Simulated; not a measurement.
# Optical response of a layer of YLuI2 (model structure)

Wanted: the polarisability per area and the absorbance of a YLuI2 (model structure) sheet. The cell was made here by substitution or stacking, whether or not such a phase is known.

Program: an electronic-structure code. Level of theory: DFT, PBE, plane-wave PAW, default files, scalar-relativistic, independent-particle optical response without local fields. Results are calculated unless marked as measured.

This is a report of a sequence of runs, with most program output left out.

## 1. The structure

The cell holds 4 atoms: 1 Lu, 2 I and 1 Y. Its edges and angles: a = 3.940 Å, b = 3.940 Å, c = 37.922 Å, α = 90.0°, β = 90.0°, γ = 120.0°. The Y of the upper face replaced by Lu in a single layer of YI. Vacuum lies along c. The height across the vacuum is the one that the program set for its solve, not the one typed.

## 2. Relaxation

Spectra hang on bond lengths, so the cell is first brought to its minimum.

This step: DFT, PBE, plane-wave PAW, default files, scalar-relativistic, relaxation.

Input file input.yaml:

```yaml
crystal:
  lattice:
    - [3.93974086, 0.0, 0.0]
    - [-1.96987043, 3.41191566, 0.0]
    - [0.0, 0.0, 23.09031067]
  atoms:
    - { symbol: Lu, position: [0.66666667, 0.33333333, 0.56055819] }
    - { symbol: I, position: [0.0, 0.0, 0.65290433] }
    - { symbol: I, position: [0.66666667, 0.33333333, 0.34709567] }
    - { symbol: "Y", position: [0.0, 0.0, 0.43944181] }
  periodic: [true, true, false]
kpoints:
  mp_grid: { grid: [8, 8, 1] }
scf:
  occupations: { method: fermi_dirac, width: 0.05 }
hamiltonian:
  xc: pbe
  pseudopotentials: { kind: paw }
output:
  forces: true
  stress: true
relax:
  f_tol: 0.02
  max_steps: 50
  cell: {}
```

Run with:

```
> dft run input.yaml --threads 4 --pin off --max-ram 8192MiB --backend cpu --events-out ev --progress --plain --runs-dir out
```

Elapsed: 20 s, on 4 threads of Intel Xeon Platinum 8488C (Sapphire Rapids), shared host; peak memory 1 GiB; 75 s of CPU time.

With the open boundary the program solves in a cell lengthened to 37.9 Å along the normal; volumes below are of that cell.

The steps of the relaxation:

```csv
step,energy less that of the first step (eV),largest force component (eV/Å),volume (Å³)
1,0.0000,0.1584,509.76
2,-0.0047,0.2117,503.25
3,-0.0103,0.0147,501.18
4,-0.0106,0.0041,499.53
5*,-0.0102,0.0041,499.53
```

Relaxation steps marked * repeat the geometry before them on a plane-wave basis chosen anew for their cell, so energy and pressure can jump there.

Forces are held to the 6 operations that the run works with; a distortion that breaks them can't arise in this run.

```
cell as run  before  after  change
      a (Å)   3.940  3.900  -1.0 %
      b (Å)   3.940  3.900  -1.0 %
```

The atoms that moved most (Å, along periodic axes as changes of fractional coordinates times the final cell, across vacuum about the mean position):

| atom | dx | dy | dz | length |
| --- | --- | --- | --- | --- |
| Y4 | 0.000 | 0.000 | 0.022 | 0.022 |
| I2 | 0.000 | 0.000 | -0.015 | 0.015 |
| Lu1 | 0.000 | 0.000 | -0.011 | 0.011 |

The relaxed structure:

```cif
data_structure
_symmetry_space_group_name_H-M 'P 1'
_symmetry_Int_Tables_number 1
_cell_length_a 3.9000
_cell_length_b 3.9000
_cell_length_c 37.9224
_cell_angle_alpha 90.000
_cell_angle_beta 90.000
_cell_angle_gamma 120.000
_cell_volume 499.53
loop_
_atom_site_label
_atom_site_type_symbol
_atom_site_fract_x
_atom_site_fract_y
_atom_site_fract_z
_atom_site_occupancy
Lu1 Lu 0.66667 0.33333 0.34104 1
I2 I 0.00000 0.00000 0.39715 1
I3 I 0.66667 0.33333 0.21143 1
Y4 Y 0.00000 0.00000 0.26815 1
```

The relaxation ends with a largest force component of 0.0041 eV/Å.

## 3. Ground state and bands

The self-consistent density comes first; it also tells whether there is a gap, which decides the occupations and the need for a Drude term.

This step: DFT, PBE, plane-wave PAW, default files, scalar-relativistic, ground state.

Input file input.yaml:

```yaml
crystal:
  lattice:
    - [3.900043323, 0.0, 0.0]
    - [-1.9500216615, 3.3775365936, 0.0]
    - [0.0, 0.0, 37.92243393]
  atoms:
    - { symbol: Lu, position: [0.6666666667, 0.3333333333, 0.3410353115] }
    - { symbol: I, position: [0.0, 0.0, 0.39714751] }
    - { symbol: I, position: [0.6666666667, 0.3333333333, 0.2114290288] }
    - { symbol: "Y", position: [0.0, 0.0, 0.2681533761] }
  periodic: [true, true, false]
kpoints:
  mp_grid: { grid: [8, 8, 1] }
  band_path:
    path:
      - [0.0, 0.0, 0.0]
      - [0.5, 0.0, 0.0]
      - [0.33333333, 0.33333333, 0.0]
      - [0.0, 0.0, 0.0]
    npoints: 20
scf:
  occupations: { method: fermi_dirac, width: 0.05 }
  n_extra_bands: 8
hamiltonian:
  xc: pbe
  pseudopotentials: { kind: paw }
output:
  forces: true
  stress: true
  populations: true
  write_bands: true
```

It took 13 s on 4 threads; peak memory 1.4 GiB; 52 s of CPU time.

This step gave:

* free energy: -33610.0821 eV
* Fermi energy: -4.225 eV
* electrons: 70
* symmetry operations: 6
* gap on the path: 0 eV

There are states at the Fermi level within the smearing, so the occupations stay smeared and the carriers get a Drude term.

Electronic bands along the path, in eV, zero at the Fermi level; # counts the bands kept:

```
  point    #12    #13    #14    #15    #16   #17   #18   #19
      Γ  -1.94  -1.81  -1.81  -0.45   1.57  1.57  1.68  1.89
halfway  -2.36  -2.22  -1.68  -0.02   0.57  0.87  1.88  2.36
      M  -2.73  -2.58  -0.85  -0.61  -0.29  1.13  2.16  3.13
halfway  -3.48  -3.30  -0.73  -0.46  -0.01  1.37  1.76  3.29
      K  -3.66  -3.49  -0.54  -0.23   0.02  1.50  1.72  2.99
halfway  -2.80  -2.63  -1.54   0.15   0.46  0.82  1.77  2.49
      Γ  -1.94  -1.81  -1.81  -0.45   1.57  1.57  1.68  1.89
```

## 4. Spectrum

With the density converged, the vertical transitions are summed over the zone.

This step: DFT, PBE, plane-wave PAW, default files, scalar-relativistic, independent-particle optical response without local fields.

input.yaml, the sections that differ from step 3:

```yaml
kpoints:
  mp_grid: { grid: [10, 10, 1] }
scf:
  occupations: { method: fermi_dirac, width: 0.05 }
output:
  optics:
    e_range: [0, 20]
    de: 0.05
    sigma: 0.05
    drude_damping: 0.1
    nscf_kmesh: { grid: [18, 18, 1] }
    bands: { spectra_wanted_up_to: 20 }
# crystal, hamiltonian: as in step 3
```

It took 5.3 min on 4 threads; peak memory 3.5 GiB.

Read-outs, printed or worked out from the files:

| Quantity | Value |
| --- | --- |
| strongest absorbance peak | 5.593 eV |
| peak absorbance | 20.20 % |
| bands summed | 207 |
| spectra valid up to | 30.11 eV |
| program's estimate of the k-sum error in Im epsilon | 0.56 % |
| electrons in the f-sum | 50.57 |

The absorbance of the free sheet, E ∥ x or y has structure finer than the step of the table below, so its rows give means over 0.5 eV, whole bins alone (the curve runs from 0.3 to 20 eV). Peaks (eV: height): 4.05: 17.0, 5.60: 20.2, 6.45: 18.6, 6.95: 16.8, 7.75: 19.3, 8.50: 17.8, 9.70: 14.9.

Absorbance of the free sheet, E ∥ x or y against photon energy; means over each step:

| photon energy (eV) | absorbance of the free sheet, E ∥ x or y (%) |
| --- | --- |
| 1.0 | 3.72 |
| 1.5 | 4.47 |
| 2.0 | 4.99 |
| 2.5 | 3.24 |
| 3.0 | 4.60 |
| 3.5 | 8.48 |
| 4.0 | 12.5 |
| 4.5 | 7.81 |
| 5.0 | 12.6 |
| 5.5 | 17.5 |
| 6.0 | 15.6 |
| 6.5 | 16.5 |
| 7.0 | 15.3 |
| 7.5 | 16.4 |
| 8.0 | 16.5 |
| 8.5 | 15.5 |
| 9.0 | 12.4 |
| 9.5 | 13.5 |
| 10.0 | 13.0 |
| 10.5 | 10.1 |
| 11.0 | 9.09 |
| 11.5 | 8.61 |
| 12.0 | 7.45 |
| 12.5 | 6.09 |
| 13.0 | 5.38 |
| 13.5 | 4.50 |
| 14.0 | 4.12 |
| 14.5 | 3.69 |
| 15.0 | 3.48 |
| 15.5 | 3.42 |
| 16.0 | 2.95 |
| 16.5 | 2.64 |
| 17.0 | 2.36 |
| 17.5 | 2.46 |
| 18.0 | 2.36 |
| 18.5 | 2.05 |
| 19.0 | 1.74 |
| 19.5 | 1.73 |

The Im polarisability per area, E ∥ x or y has structure finer than the step of the table below, so its rows give means over 1 eV, whole bins alone (the curve runs from 0.3 to 20 eV). Peaks (eV: height): 0.8: 10.7, 1.7: 7.78, 4.0: 8.02, 5.6: 7.21, 7.8: 4.93.

Table of Im polarisability per area, E ∥ x or y by photon energy; means over each step:

photon energy (eV), Im polarisability per area, E ∥ x or y (Å) and a bar:
```
        1        5.6 ##############################
        2        4.3 #######################
        3        2.6 #############
        4        4.7 #########################
        5        4.5 ########################
        6        5.3 #############################
        7        4.2 ######################
        8        3.9 #####################
        9        2.7 ##############
       10        2.3 ############
       11        1.4 #######
       12        1.1 #####
       13        0.7 ###
       14        0.5 ##
       15        0.4 #
       16        0.3 #
       17        0.2 
       18        0.2 
       19        0.2
```

The Re polarisability per area, E ∥ x or y by photon energy:

```
photon energy (eV)  Re polarisability per area, E ∥ x or y (Å)
               0.5                                       -23.5
               1.0                                       -3.80
               1.5                                        2.51
               2.0                                        1.30
               2.5                                       0.799
               3.0                                        4.59
               3.5                                        3.92
               4.0                                        3.78
               4.5                                        1.91
               5.0                                        3.54
               5.5                                        2.26
               6.0                                       0.337
               6.5                                      -0.590
               7.0                                      -0.715
               7.5                                     -0.0592
               8.0                                       -1.68
               8.5                                       -1.36
               9.0                                       -2.00
               9.5                                       -1.31
              10.0                                       -1.99
              10.5                                       -1.82
              11.0                                       -1.61
              11.5                                       -1.49
              12.0                                       -1.57
              12.5                                       -1.42
              13.0                                       -1.26
              13.5                                       -1.19
              14.0                                       -1.06
              14.5                                      -0.936
              15.0                                      -0.803
              15.5                                      -0.773
              16.0                                      -0.707
              16.5                                      -0.655
              17.0                                      -0.561
              17.5                                      -0.499
              18.0                                      -0.485
              18.5                                      -0.419
              19.0                                      -0.377
              19.5                                      -0.308
              20.0                                      -0.252
```

## 5. Summary of results

```
gap on the path           : 0 eV
strongest absorbance peak : 5.59 eV
peak absorbance           : 20.2 %
```

At this level (PBE, independent particles) the YLuI2 sheet is metallic or nearly so and absorbs 4.8 % of green light at normal incidence. In the base run the highest peak of the absorbance, the carriers’ rise at the lowest energies apart, is 20.2 % of normally incident light, at 5.59 eV (E ∥ x, up to 20 eV). The carriers' damping of 0.1 eV is typed, not computed; it shapes the response at the lowest energies. Spin-orbit coupling is left out although heavy atoms are present. In the base run the cell is 37.9 Å high, and the in-plane polarisability is (ε − 1) times that height over 4π; a run in another cell uses its own height. The Fermi-Dirac width of 0.05 eV acts as an electron temperature of 580 K in the carriers' term. Besides steps told in other documents, this task had 1 step that ran out of time; those not told in a step above aren't shown.

[Logs are printed without paths, hosts, clocks, repeated set-up lines and the standing remarks that a program may print on its own settings, such as how far it seeks lower states.]

[Hosts, paths, dates, database ids (printed as entryN), source tags and the programs' standing remarks are cut or masked in the printed files.]
